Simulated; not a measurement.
## A convergence test on TePb (Fm-3m): k mesh of the hybrid

How far can the k mesh of the hybrid be lowered for the gap of TePb (Fm-3m)?

Method: DFT, HSE06, plane waves, PAW, in the unnamed code.

## 1. The starting structure

Symmetry: Fm-3m, No. 225, cubic system. Conventional cell: a = 6.462 Å, b = 6.462 Å, c = 6.462 Å, α = 90.00°, β = 90.00°, γ = 90.00°. Te has 6 Pb at 3.23 Å nearest. Nearest to Pb lie 6 Te at 3.23 Å. Farther neighbours and most contacts between anions are not listed.

The cell and positions come from the Crystallography Open Database and are kept as given unless a step says otherwise. Spin-orbit coupling is left out unless a step names it. The default PAW set here is soft_2. Its files were made with PBE.

## 2. k mesh of the hybrid: 2×2×2

Input file input.yaml:

```yaml
crystal:
  lattice:
    - [0.0, 3.231, 3.231]
    - [3.231, 0.0, 3.231]
    - [3.231, 3.231, 0.0]
  atoms:
    - { symbol: Te, position: [0.5, 0.5, 0.5] }
    - { symbol: Pb, position: [0.0, 0.0, 0.0] }
kpoints:
  mp_grid: { grid: [2, 2, 2] }
  band_path:
    path:
      - [0.0, 0.0, 0.0]
      - [0.5, 0.0, 0.5]
      - [0.625, 0.25, 0.625]
      - [0.375, 0.375, 0.75]
      - [0.5, 0.5, 0.5]
      - [0.5, 0.25, 0.75]
    npoints: 1
hamiltonian:
  xc: hse06
scf:
  occupations: { method: fixed }
  n_extra_bands: 4
output:
  eigenvalues: true
```

Started as:

```bash
$ dft run input.yaml --threads 3 --pin off --max-ram 92160MiB --backend cuda --events-out ev --progress --plain --runs-dir out --devices 1 --max-vram 13GiB
```

Numbers of over 12 decimals in the logs are rounded to 6 here.

Log:

```text
scf.n_extra_bands = 4 over 15 filled bands (N_el = 30.0): the run solves 19 bands
exact exchange: scf.exx.singularity resolves to wigner_seitz, which cuts the screened interaction at the faces of the exchange supercell's Wigner-Seitz cell, so that each pair interacts once, at the shortest of its separations (the periodic images that this leaves out come, for a point-like exchange hole, to about 0.034 eV on a filled level). The cut falls within the interaction's reach, and what an exchange supercel [...]
GPUs: using 1 of 1 available (devices: 1).
Engine: dft, x86_64-unknown-linux-gnu
Pseudopotentials: kind: paw
Pseudopotential: Te, paw, valence charge 16, recommended cutoff 420 eV (normal), Te.paw
Pseudopotential: Pb, paw, valence charge 14, recommended cutoff 420 eV (normal), Pb.paw
Functional definition: HSE06
  parameter a = 0.25
  parameter omega = 0.11/bohr
  exchange = pbe_x - a*pbe_x_sr(omega) + a*exact_x_sr(omega)
  correlation = pbe_c
davidson cushion auto → on  (no smearing: the cushion is to keep the highest requested band from converging to the state above it; pin scf.eigensolver.cushion to override)
device memory: the entry about to start is reckoned to put 1.0 GiB on a device that reports 49.9 GiB free (of which the cap on the GPU budget leaves the run 13.0 GiB)
GPU FFT provider: cuFFT
GPU libraries: cuBLAS 13.8.2, cuFFT 12.4.0, cuSOLVER 12.3.4
Crystal: 2 atoms, lattice volume = 67.459 Å³
Basis set: ecut = 420 eV, 1363 PW (Γ)
Bands: 19, of which v1, the nominal top of the filled ones, is band 15 counted from 1 (14 counted from 0)
Symmetry: 48 space group operations
Space group: Fm-3m (ITA 225), of the structure as read, at distance tolerance 4.1e-5 Å
k-points: 3 of 8
Non-local potential: Te, projectors of the file, l = 0: 2, l = 1: 2, l = 2: 2, l = 3: 2
Non-local potential: Pb, projectors of the file, l = 0: 2, l = 1: 2, l = 2: 2, l = 3: 2
PAW form: soft (Blöchl's): semilocal exchange-correlation on the pseudo side does not see the compensation charge
PAW frozen core: Te, regenerated for the run's functional, and the local potential with it (the file was generated under x = pbe(κ = 0.804, μ = 0.219515), c = pbe(β = 0.066725))
PAW frozen core: Pb, regenerated for the run's functional, and the local potential with it (the file was generated under x = pbe(κ = 0.804, μ = 0.219515), c = pbe(β = 0.066725))
PAW one-centre angular grid: Te, 590 points (default); XC on 64 Gauss nodes
PAW one-centre angular grid: Pb, 590 points (default); XC on 64 Gauss nodes
Initial density: superposition of atomic densities (neutral atoms: chi_scale 0, normalization atom), corrected by the library's trained network
Initial wavefunctions: pseudopotential atomic-orbital guess
GPU buffer pool allocated for 32768 grid points (all kernels)
GPU transforms: local potential and band sums: pruned to the plane-wave sphere, on 30×32×32
Functional: x = pbe(κ = 0.804, μ = 0.219515), c = pbe(β = 0.066725), warm-up for x = pbe(κ = 0.804, μ = 0.219515) + 0.25 (exact − pbe) at short range (hse, ω = 0.207870 Å⁻¹), c = pbe(β = 0.066725); HSE06 as pw.x's `hse` composes it (authors' and Libxc's form: `xc: wpbeh`)
SCF iter   1: F=—  HF=-18885.593868 eV  |F-HF|=—  |Δ(HF+E_count)|=         —  Δρ=1.37e-2  dr2=3.05e-1  ethr=1.77e-3  ⟨swp⟩=11.0  Hψ=249  notcnv=0
preconditioner: auto → none  [insulator: Δε(μ)=0.729 eV  Ē_g=14.723 eV  n_scr=14 (ndim 8)  ℏωp=20.2 eV  f_vac=0.014]
iter 2 solved again at ethr=2.91e-5 eV; its pass at ethr=1.02e-3 eV (dr2=8.74e-3 eV) is discarded
SCF iter   2: F=—  HF=-18885.500352 eV  |F-HF|=—  |Δ(HF+E_count)|=   9.35e-2  Δρ=4.03e-3  dr2=9.11e-3  ethr=2.91e-5  ⟨swp⟩=4.0  Hψ=303  notcnv=0  defer=2
SCF iter   3: F=—  HF=-18885.497621 eV  |F-HF|=—  |Δ(HF+E_count)|=   2.73e-3  Δρ=2.07e-3  dr2=1.99e-3  ethr=2.91e-5  ⟨swp⟩=3.3  Hψ=168  notcnv=0
SCF iter   4: F=—  HF=-18885.498132 eV  |F-HF|=—  |Δ(HF+E_count)|=   5.11e-4  Δρ=8.30e-4  dr2=4.39e-4  ethr=6.62e-6  ⟨swp⟩=2.7  Hψ=130  notcnv=0
[...]
Frozen-core exchange: fock
SCF iter   1: F=—  HF=-18893.693016 eV  |F-HF|=—  |Δ(HF+E_count)|=         —  Δρ=4.94e-3  dr2=1.45e-2  ethr=8.30e-7  ⟨swp⟩=7.7  Hψ=299  notcnv=0
preconditioner: auto → none  [insulator: Δε(μ)=1.219 eV  Ē_g=16.637 eV  n_scr=14 (ndim 8)  ℏωp=20.2 eV  f_vac=0.024]
SCF iter   2: F=—  HF=-18893.688121 eV  |F-HF|=—  |Δ(HF+E_count)|=   4.90e-3  Δρ=1.44e-3  dr2=1.29e-3  ethr=8.30e-7  ⟨swp⟩=4.3  Hψ=224  notcnv=0
SCF iter   3: F=—  HF=-18893.692350 eV  |F-HF|=—  |Δ(HF+E_count)|=   4.23e-3  Δρ=7.96e-4  dr2=2.72e-4  ethr=8.30e-7  ⟨swp⟩=4.0  Hψ=189  notcnv=0
SCF iter   4: F=—  HF=-18893.692281 eV  |F-HF|=—  |Δ(HF+E_count)|=   6.90e-5  Δρ=1.10e-4  dr2=8.48e-6  ethr=8.30e-7  ⟨swp⟩=3.0  Hψ=141  notcnv=0
SCF iter   5: F=-18893.692315 eV  HF=-18893.692316 eV  |F-HF|=1.94e-7  |Δ(HF+E_count)|=   3.41e-5  Δρ=4.18e-5  dr2=7.56e-7  ethr=1.68e-8  ⟨swp⟩=4.0  Hψ=194  notcnv=0
SCF 2 stopped early in 5 iterations: F = -18893.692315 eV  dr2 = 7.56e-7
hybrid outer 1: dexx = +4.829e-3 eV, tail = 5.13e-5 eV
GPU FFT provider: cuFFT
GPU libraries: cuBLAS 13.8.2, cuFFT 12.4.0, cuSOLVER 12.3.4
GPU buffer pool allocated for 32768 grid points (all kernels)
GPU transforms: local potential and band sums: pruned to the plane-wave sphere, on 30×32×32
Exchange kernel: α = 0.2500, screened, ω = 0.2079 Å⁻¹, Wigner–Seitz truncation, v(0) = 803.3586 eV·Å³, q-mesh 2×2×2, nearest image of the exchange supercell L = 9.14 Å, pair-density grid 18×18×18, without the augmentation charges, whose exchange is taken in its separable form by FFT convolution over the k-point mesh (sized by the pseudopotential files, 25×25×25 at the most), smooth part of the exact exchange by density-matrix convolution in up to 301.8 MiB of GPU memory as planned if the GPU has room (build and FFT work areas not counted)
Frozen-core exchange: fock
SCF iter   1: F=—  HF=-18893.692230 eV  |F-HF|=—  |Δ(HF+E_count)|=         —  Δρ=3.50e-5  dr2=1.40e-6  ethr=8.55e-7  ⟨swp⟩=2.0  Hψ=126  notcnv=0
preconditioner: auto → none  [insulator: Δε(μ)=1.221 eV  Ē_g=16.618 eV  n_scr=14 (ndim 8)  ℏωp=20.2 eV  f_vac=0.023]
iter 2 solved again at ethr=8.34e-11 eV; its pass at ethr=3.72e-9 eV (dr2=2.50e-8 eV) is discarded
SCF iter   2: F=-18893.692230 eV  HF=-18893.692230 eV  |F-HF|=1.66e-9  |Δ(HF+E_count)|=   5.72e-8  Δρ=9.65e-6  dr2=4.02e-8  ethr=8.34e-11  ⟨swp⟩=3.0  Hψ=335  notcnv=0
SCF 3 converged in 2 iterations: F = -18893.692230 eV  dr2 = 4.02e-8
hybrid outer 2: dexx = +1.423e-7 eV, tail = 1.06e-7 eV, Δε = 2.38e-3 eV (about 2.53e-4 eV left of the loop's levels)
device memory: the entry about to start is reckoned to put 0.4 GiB on a device that reports 49.9 GiB free (of which the cap on the GPU budget leaves the run 13.0 GiB)
NSCF: frozen V_eff on 6 k-points
hybrid SCF converged: 2 outer / 7 inner (+5 warm-up), last move |dexx| = 1.42e-7 eV, tail = 1.06e-7 eV
Stability not checked: this state was not tested for a lower state beside it, because the functional holds exact exchange (a hybrid, or Hartree-Fock), whose exchange loop this test does not read (fock_operator; see scf.lower_state_search)
Free energy (F): -18893.692230 eV
Frozen-core exchange: fock
Harris-Foulkes:  -18893.692230 eV  (|F-HF|=1.66e-9)
Internal energy: -18893.692230 eV  (E = F + TS)
E sigma→0 (E₀):  -18893.692230 eV
Fermi energy:    8.528618 eV
--- Per-component energies (eV) ---
  E_band       = -363.686337
  E_kinetic    = 470.320582
  E_local      = -2392.599936  (includes V_loc(G=0)·N_el)
  E_nonlocal   = 39.195544
  E_hartree    = 1264.048159
  E_xc         = -277.444966
  E_vxc        = -191.427163  (∫ρ·V_xc dr)
  E_exx        = -76.813933  (= α·E_x^exact, valence–valence)
  E_paw        = -15067.628568  (= ΣΔE_a)
  E_vpaw       = -663.637711  (= ΣTr[D̂ρ^β])
  E_aug_tail   = -0.000149  (compensation charges beyond the density's cutoff)
  E_ewald      = -2852.919164
  E_core_change = 0.150202  (= ΣΔE_core)
  E_smearing   = -0.000000  (= −TS)
  E_closure    = -0.000000  (closes the sum)
  Σ components = -18893.692230   (vs F -18893.692230, Δ=-3.64e-12)
--- Band table (eV) ---
  k-point 0: bands = [... 11 lower, 2.5931, 7.0587, 7.0587, 7.0587, 13.2101, 13.2101, 13.2101, 14.9372]
  k-point 1: bands = [... 11 lower, -1.0331, 7.5846, 7.5846, 8.5286, 9.7494, 10.1196, 10.1196, 17.7437]
  k-point 2: bands = [... 11 lower, 0.5167, 3.6047, 5.4602, 5.4602, 12.2674, 14.7759, 14.7759, 16.2048]
```

The job ended after 7.2 s (1 × NVIDIA H100 80GB HBM3 (shared by 6 runs) with 3 threads of AMD EPYC 7R13 (Zen 3), shared host; peak memory 1 GiB).

Reading the cycles: dr2 is the Hartree energy of the density residual (eV), the measure of convergence; HF is the Harris–Foulkes estimate of the energy, which meets the free energy F at convergence.

Numbers from this step:

```
gap                     : 1.221 eV
valence top at          : L
conduction bottom at    : L
least direct gap        : 1.221 eV
exact-exchange fraction : 0.25
```

The gap is direct, at (0.500, 0.500, 0.500).

## 3. k mesh of the hybrid: 4×4×4

Changes to input.yaml since step 2:

```diff
@@ -9,3 +9,3 @@
 kpoints:
-  mp_grid: { grid: [2, 2, 2] }
+  mp_grid: { grid: [4, 4, 4] }
   band_path:
```

Log:

```text
[...]
GPUs: using 1 of 1 available (devices: 1).
[...]
GPU FFT provider: cuFFT
GPU libraries: cuBLAS 13.8.2, cuFFT 12.4.0, cuSOLVER 12.3.4
Crystal: 2 atoms, lattice volume = 67.459 Å³
Basis set: ecut = 420 eV, 1363 PW (Γ)
Bands: 19, of which v1, the nominal top of the filled ones, is band 15 counted from 1 (14 counted from 0)
[... 1 set-up line as in the run before ...]
[...]
k-points: 8 of 64
[...]
E sigma→0 (E₀):  -18895.288631 eV
Fermi energy:    8.445074 eV
[...]
--- Band table (eV; the first three rows and the last of 8) ---
  k-point 0: bands = [... 11 lower, 2.5547, 6.8575, 6.8575, 6.8575, 13.1802, 13.1802, 13.1802, 14.8176]
  k-point 1: bands = [... 11 lower, 0.8521, 7.0345, 7.0345, 7.7378, 11.0220, 11.3508, 11.3508, 14.9918]
  k-point 2: bands = [... 11 lower, -0.9591, 7.3315, 7.3315, 8.4451, 9.5635, 10.0736, 10.0736, 17.5550]
  k-point 7: bands = [... 11 lower, -0.2244, 4.1605, 4.1605, 7.9742, 10.5501, 14.2922, 14.2922, 16.0705]
[key lines of the parts left out:]
Free energy (F): -18895.288631 eV
```

Wall time 11 s (1 × NVIDIA H100 80GB HBM3 (shared by 6 runs) with 3 threads); peak memory 1.1 GiB.

This step gave:

| Item | Value |
| --- | --- |
| gap | 1.118 eV |
| valence top at | L |
| conduction bottom at | L |
| least direct gap | 1.118 eV |

The gap is 1.118 eV, −0.102 eV from the run before at this level.

## 4. k mesh of the hybrid: 6×6×6

Changes to input.yaml since step 3:

```diff
@@ -9,3 +9,3 @@
 kpoints:
-  mp_grid: { grid: [4, 4, 4] }
+  mp_grid: { grid: [6, 6, 6] }
   band_path:
```

Log:

```text
[...]
GPUs: using 1 of 1 available (devices: 1).
[...]
GPU FFT provider: cuFFT
GPU libraries: cuBLAS 13.8.2, cuFFT 12.4.0, cuSOLVER 12.3.4
Crystal: 2 atoms, lattice volume = 67.459 Å³
Basis set: ecut = 420 eV, 1363 PW (Γ)
Bands: 19, of which v1, the nominal top of the filled ones, is band 15 counted from 1 (14 counted from 0)
[... 1 set-up line as in the run before ...]
[...]
k-points: 16 of 216
[...]
E sigma→0 (E₀):  -18895.297118 eV
Fermi energy:    8.453177 eV
[...]
--- Band table (eV; the first three rows and the last of 16) ---
  k-point 0: bands = [... 11 lower, 2.5577, 6.8565, 6.8565, 6.8565, 13.1834, 13.1834, 13.1834, 14.8197]
  k-point 1: bands = [... 11 lower, 1.6667, 6.9351, 6.9351, 7.3633, 11.8750, 12.1184, 12.1184, 14.6774]
  k-point 2: bands = [... 11 lower, 0.0290, 7.1615, 7.1615, 8.0642, 10.3132, 10.6952, 10.6952, 15.6943]
  k-point 15: bands = [... 11 lower, -0.0378, 3.7403, 4.6544, 7.0161, 11.7440, 13.2727, 15.1960, 15.2744]
[key lines of the parts left out:]
Free energy (F): -18895.297118 eV
```

The job ended after 14 s (1 × NVIDIA H100 80GB HBM3 (shared by 6 runs) with 3 threads; peak memory 1.3 GiB).

This step gave:

- gap: 1.115 eV
- valence top at: L
- conduction bottom at: L
- least direct gap: 1.115 eV

The gap is 1.115 eV, −0.004 eV from the run before at this level.

## 5. The series

Differences are against the last row; a negative gap means that bands overlap, and a run with a band path holds that path's time. Times are wall times on 1 × NVIDIA H100 80GB HBM3 (shared by 6 runs) with 3 threads of AMD EPYC 7R13 (Zen 3), shared host, good to a factor of about two.

```tsv
k mesh of the hybrid	gap (eV)	direct gap (eV)	gap error (eV)	energy error (meV/atom)	irreducible k	time
2×2×2	1.221	1.221	+0.106	+802.4	3	7.2 s
4×4×4	1.118	1.118	+0.004	+4.2	8	11 s
6×6×6	1.115	1.115	+0.000	+0.0	16	14 s
```

## 6. Results

```json
{
 "2×2×2": "1.221 eV",
 "4×4×4": "1.118 eV",
 "6×6×6": "1.115 eV"
}
```

The gap holds to 0.02 eV from 4×4×4 on. At 2×2×2 the gap is off by +0.106 eV and the energy by +802 meV/atom. The gap is read over the mesh and added points near the edges, so meshes differ mainly through the density and, for a hybrid, the exchange operator.

[Paths, hosts, dates, memory and timing lines, banners, echoed tables and standing remarks are left out of the program output.]

[Logs are printed without paths, hosts, clocks, repeated set-up lines and the standing remarks that a program may print on its own settings, such as how far it seeks lower states.]

[Runs of the session that timed out or met a known fault of the program may be left out.]

[Cells called generated may have been cut or substituted from an entry of the Crystallography Open Database or the Materials Project.]

[Hosts, paths, dates, database ids (printed as entryN), source tags and the programs' standing remarks are cut or masked in the printed files.]
